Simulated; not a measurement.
# Magnetic state of FeO (Wuestite) from several starts, part 2 of 2

Wanted: the moments of FeO (Wuestite) and the energy of each order that was tried.

Plane-wave spin-polarised DFT; first run at PBEsol with U = 4.5 eV on Fe d; each input names its own settings.

So far, largest site moment (μB): step 2 (run 1 (ferro +)) 3.49; step 3 (order 2, typed as antiferro q=(0,1/2,1/2) +−) 3.46; step 4 (order 3, typed as antiferro q=(1/2,1/2,1/2) +−) 3.43.

## 5. Order 4, typed as antiferro q=(0,0,1/2) +−

Level of this step: PBEsol with U = 4.5 eV on Fe d; plane-wave spin-polarised DFT, collinear, PAW, self-consistent single point; PAW set soft_1.

To compare like with like, the orbital state of the lowest run so far is carried over.

This order needs a doubled cell of 4 atoms.

This run holds the same structure in another cell (a 6.140 → 3.070 Å, b 5.336 → 3.070 Å, c 5.336 → 6.140 Å, α 33.1 → 59.3°, β 29.7 → 59.3°, γ 29.7 → 59.3°).

File input.yaml:

```yaml
crystal:
  lattice:
    - [1.5188209023, 0.8768916568, 2.5195772846]
    - [-1.5188209023, 0.8768916568, 2.5195772846]
    - [0.0, -3.507566627, 5.0391545692]
  atoms:
    - { symbol: Fe, position: [0.0, 0.0, 0.0], spin: 4.0 }
    - { symbol: Fe, position: [0.0, 0.0, 0.5], spin: -4.0 }
    - { symbol: O, position: [0.5, 0.5, 0.25] }
    - { symbol: O, position: [0.5, 0.5, 0.75] }
magnetization:
  spin_polarized: true
kpoints:
  mp_grid: { grid: [12, 12, 6] }
hamiltonian:
  xc: pbesol
  hubbard:
    occupation_matrices:
      a0_more:
        matrix:
          - [0.9943, 0.0, 0.0, 0.0, 0.0]
          - [0.0, 0.9952, 0.0, 0.0, -0.002]
          - [0.0, 0.0, 0.9952, -0.002, 0.0]
          - [0.0, 0.0, -0.002, 0.9966, 0.0]
          - [0.0, -0.002, 0.0, 0.0, 0.9966]
      a0_less:
        matrix:
          - [0.9809, 0.0, 0.0, 0.0, 0.0]
          - [0.0, 0.0915, 0.0, 0.0, 0.0418]
          - [0.0, 0.0, 0.0915, 0.0418, 0.0]
          - [0.0, 0.0, 0.0418, 0.0794, 0.0]
          - [0.0, 0.0418, 0.0, 0.0, 0.0794]
    sites:
      - { site: 0, l: d, u_eff: 4.5, starting_ns: [{ spin: up, occupation_matrix: a0_more }, { spin: down, occupation_matrix: a0_less }] }
      - { site: 1, l: d, u_eff: 4.5, starting_ns: [{ spin: up, occupation_matrix: a0_less }, { spin: down, occupation_matrix: a0_more }] }
    projectors: ortho-atomic
  pseudopotentials: { kind: paw, paw: { folder: soft_1 }, xc_functional: pbe }
scf:
  occupations: { method: fermi_dirac, width: 0.05 }
  lower_state_search: "off"
checkpoint:
  write: ground.run
  compress: false
  write_wavefunctions: false
  write_every: 100000
```

Command:

```sh
$ dft run input.yaml --threads 4 --pin off --max-ram 8192MiB --backend cpu --events-out ev --progress --plain --runs-dir out
```

Numbers of over 12 decimals in the logs are rounded to 6 here.

What it wrote:

```text
[...]
Crystal: 4 atoms, lattice volume = 40.268 Å³
Basis set: ecut = 420 eV, 797 PW (Γ)
Bands: 32, of which v1, the nominal top of the filled ones, is band 22 counted from 1 (21 counted from 0)
Symmetry: 4 space group operations
[...]
k-points: 242 of 864
[...]
Starting moments: Σ|m| = 8 μB on 2 of 4 sites
[...]
Free energy (F): -10014.985294 eV
[...]
Internal energy: -10014.985294 eV  (E = F + TS)
E sigma→0 (E₀):  -10014.985294 eV
Fermi energy:    13.838847 eV
[...]
--- Specified on-site occupations, and those of the state reported ---
  electrons in the specified blocks: 12.6012 specified, 12.5976 found
[...]
Occupation matrices written to <dir>
[key lines of the parts left out:]
SCF converged after 15 iterations
Magnetization: 0.0000 μB (22.0000 up, 22.0000 down)
```

The job ended after 11 s (4 threads of Intel Xeon 6975P-C (Granite Rapids), shared host; peak memory 0.81 GiB; 40 s of CPU time).

The run ends antiferromagnetic, with moments up to 3.43 μB, 22.0 meV an atom below the first run in free energy.

## 6. Start 5: ferro +

The same order again, its shells started from the orbital state of the lowest run.

input.yaml: that of step 5 with these lines changed.

```diff
@@ -4,8 +4,6 @@
     - [-1.5188209023, 0.8768916568, 2.5195772846]
-    - [0.0, -3.507566627, 5.0391545692]
+    - [0.0, -1.7537833135, 2.5195772846]
   atoms:
     - { symbol: Fe, position: [0.0, 0.0, 0.0], spin: 4.0 }
-    - { symbol: Fe, position: [0.0, 0.0, 0.5], spin: -4.0 }
-    - { symbol: O, position: [0.5, 0.5, 0.25] }
-    - { symbol: O, position: [0.5, 0.5, 0.75] }
+    - { symbol: O, position: [0.5, 0.5, 0.5] }
 magnetization:
@@ -13,3 +11,3 @@
 kpoints:
-  mp_grid: { grid: [12, 12, 6] }
+  mp_grid: { grid: [12, 12, 12] }
 hamiltonian:
@@ -34,3 +32,2 @@
       - { site: 0, l: d, u_eff: 4.5, starting_ns: [{ spin: up, occupation_matrix: a0_more }, { spin: down, occupation_matrix: a0_less }] }
-      - { site: 1, l: d, u_eff: 4.5, starting_ns: [{ spin: up, occupation_matrix: a0_less }, { spin: down, occupation_matrix: a0_more }] }
     projectors: ortho-atomic
```

What it wrote:

```text
[...]
Crystal: 2 atoms, lattice volume = 20.134 Å³
Basis set: ecut = 420 eV, 399 PW (Γ)
Bands: 17, of which v1, the nominal top of the filled ones, is band 11 counted from 1 (10 counted from 0)
Symmetry: 12 space group operations
[...]
k-points: 189 of 1728
[...]
Starting moments: Σ|m| = 4 μB on 1 of 2 sites
[...]
Free energy (F): -5007.448558 eV
[...]
Internal energy: -5007.448558 eV  (E = F + TS)
E sigma→0 (E₀):  -5007.448558 eV
Entropy (-TS):   -0.000000 eV (-0.000 meV/atom)
Fermi energy:    13.858003 eV
[...]
--- Specified on-site occupations, and those of the state reported ---
  electrons in the specified blocks: 6.3006 specified, 6.2773 found
[...]
Occupation matrices written to <dir>
[key lines of the parts left out:]
SCF converged after 13 iterations
Magnetization: 4.0000 μB (13.0000 up, 9.0000 down)
```

Elapsed: 2.4 s, on 4 threads; peak memory 0.43 GiB; 7.8 s of CPU time.

The run ends ferromagnetic, with moments up to 3.49 μB.

It ends on the same state as the earlier run of this order.

## 7. Run 6 (antiferro q=(0,1/2,1/2) +−)

The same order again, its shells started from the orbital state of the lowest run.

input.yaml: that of step 6 with these lines changed.

```diff
@@ -3,6 +3,8 @@
     - [1.5188209023, 0.8768916568, 2.5195772846]
-    - [-1.5188209023, 0.8768916568, 2.5195772846]
-    - [0.0, -1.7537833135, 2.5195772846]
+    - [-3.0376418046, 1.7537833136, 5.0391545692]
+    - [-1.5188209023, -0.8768916567, 5.0391545692]
   atoms:
     - { symbol: Fe, position: [0.0, 0.0, 0.0], spin: 4.0 }
+    - { symbol: Fe, position: [0.0, 0.5, 0.0], spin: -4.0 }
+    - { symbol: O, position: [0.5, 0.0, 0.5] }
     - { symbol: O, position: [0.5, 0.5, 0.5] }
@@ -11,3 +13,3 @@
 kpoints:
-  mp_grid: { grid: [12, 12, 12] }
+  mp_grid: { grid: [12, 6, 12] }
 hamiltonian:
@@ -32,2 +34,3 @@
       - { site: 0, l: d, u_eff: 4.5, starting_ns: [{ spin: up, occupation_matrix: a0_more }, { spin: down, occupation_matrix: a0_less }] }
+      - { site: 1, l: d, u_eff: 4.5, starting_ns: [{ spin: up, occupation_matrix: a0_less }, { spin: down, occupation_matrix: a0_more }] }
     projectors: ortho-atomic
```

What it wrote:

```text
[...]
Crystal: 4 atoms, lattice volume = 40.268 Å³
Basis set: ecut = 420 eV, 787 PW (Γ), FFT grids on a1, a2−a3, −a1+a3
Bands: 32, of which v1, the nominal top of the filled ones, is band 22 counted from 1 (21 counted from 0)
Symmetry: 4 space group operations
[...]
k-points: 260 of 864
[...]
Starting moments: Σ|m| = 8 μB on 2 of 4 sites
[...]
Free energy (F): -10014.872517 eV
[...]
Internal energy: -10014.872517 eV  (E = F + TS)
E sigma→0 (E₀):  -10014.872517 eV
Entropy (-TS):   -0.000000 eV (-0.000 meV/atom)
Fermi energy:    14.117499 eV
[...]
--- Specified on-site occupations, and those of the state reported ---
  electrons in the specified blocks: 12.6012 specified, 12.5498 found
[...]
Occupation matrices written to <dir>
[key lines of the parts left out:]
SCF converged after 40 iterations
Magnetization: 0.0000 μB (22.0000 up, 22.0000 down)
```

Wall time 14 s (4 threads); peak memory 0.78 GiB; 53 s of CPU time.

The run ends antiferromagnetic, with moments up to 3.46 μB, 6.15 meV an atom above the first run in free energy.

It ends on the same state as the earlier run of this order.

## 8. The states side by side

Lowest of the starts tried; no proof of the ground state. Ranking, by row:

| typed order | final state | order kept | energy over the lowest (meV an atom) | energy (meV a magnetic atom) | largest moment (μB) | net moment (μB a cell) | atoms |
| --- | --- | --- | --- | --- | --- | --- | --- |
| antiferro q=(1/2,1/2,1/2) +- | antiferromagnetic | yes | 0 | 0 | 3.425 | 0 | 4 |
| antiferro q=(0,0,1/2) +- | antiferromagnetic | yes | 1.937 | 3.875 | 3.427 | 0 | 4 |
| ferro + | ferromagnetic | yes | 23.98 | 47.96 | 3.485 | 4 | 2 |
| antiferro q=(0,1/2,1/2) +- | antiferromagnetic | yes | 30.13 | 60.26 | 3.462 | 0 | 4 |

## 9. Do the couplings give these energies?

Couplings from a run on the lowest state (constrained moments), the nearest shells, then any above a tenth of the largest J:

| pair | distance (Å) | mean J (meV) | range within the shell (meV) |
| --- | --- | --- | --- |
| Fe–Fe | 3.04 | 1.64 | 0 |
| Fe–Fe | 3.07 | 0.935 | 0 |
| Fe–Fe | 4.32 | -4.41 | 0 |
| Fe–Fe | 5.26 | 0.0533 | 0 |
| Fe–Fe | 5.28 | 0.00921 | 0 |
| Fe–Fe | 5.34 | 0.00389 | 0 |
| Fe–Fe | 6.08 | -0.105 | 0 |
| Fe–Fe | 6.14 | -0.0900 | 0 |

With E = −Σ J e·e over ordered pairs, summed pair by pair out to 9.62 Å, the orders cost (meV a magnetic atom):

| typed order | self-consistent | from the couplings |
| --- | --- | --- |
| antiferro q=(1/2,1/2,1/2) +- | 0.0 | 0.0 |
| antiferro q=(0,0,1/2) +- | 3.9 | 5.8 |
| ferro + | 48.0 | 42.4 |
| antiferro q=(0,1/2,1/2) +- | 60.3 | 62.3 |

## 10. Summary of results

| Quantity | Value |
| --- | --- |
| lowest state found | antiferromagnetic (typed antiferro q=(1/2,1/2,1/2) +−) |
| largest site moment in that state | 3.43 μB |
| net moment a cell in that state | 0 μB |
| next state | antiferromagnetic, 3.87 meV a magnetic atom higher |

What this shows: Of the runs that finished, the antiferromagnetic state from the start «antiferro q=(1/2,1/2,1/2) +−» lies lowest, with moments up to 3.43 μB, 3.9 meV a magnetic atom below the next, another antiferromagnetic state. The moments on Fe change by no more than 2 % between the orders, so they keep their size. The couplings rank the orders as the self-consistent runs do; the largest miss is 5.53 meV, on an order at 48.0 meV.

To bear in mind: Only 4 distinct end states were reached, which is no proof of the ground state: further patterns and wavevectors are not in the ranking. The cell is a database entry; whether it is the phase that this substance takes at low temperature was not checked, so the results belong to this structure alone. The program's own search for lower states was off in the run that this rests on.

[Logs and program files are shortened in this print: banners, set-up blocks, solver, clock and traceback lines can be left out without a mark of their own.]

[Logs are printed without paths, hosts, clocks, repeated set-up lines and the standing remarks that a program may print on its own settings, such as how far it seeks lower states.]

[Hosts, paths, dates, database ids (printed as entryN), source tags and the programs' standing remarks are cut or masked in the printed files.]

[Where a cell is said to come from a database of computed structures, the database is the Materials Project.]
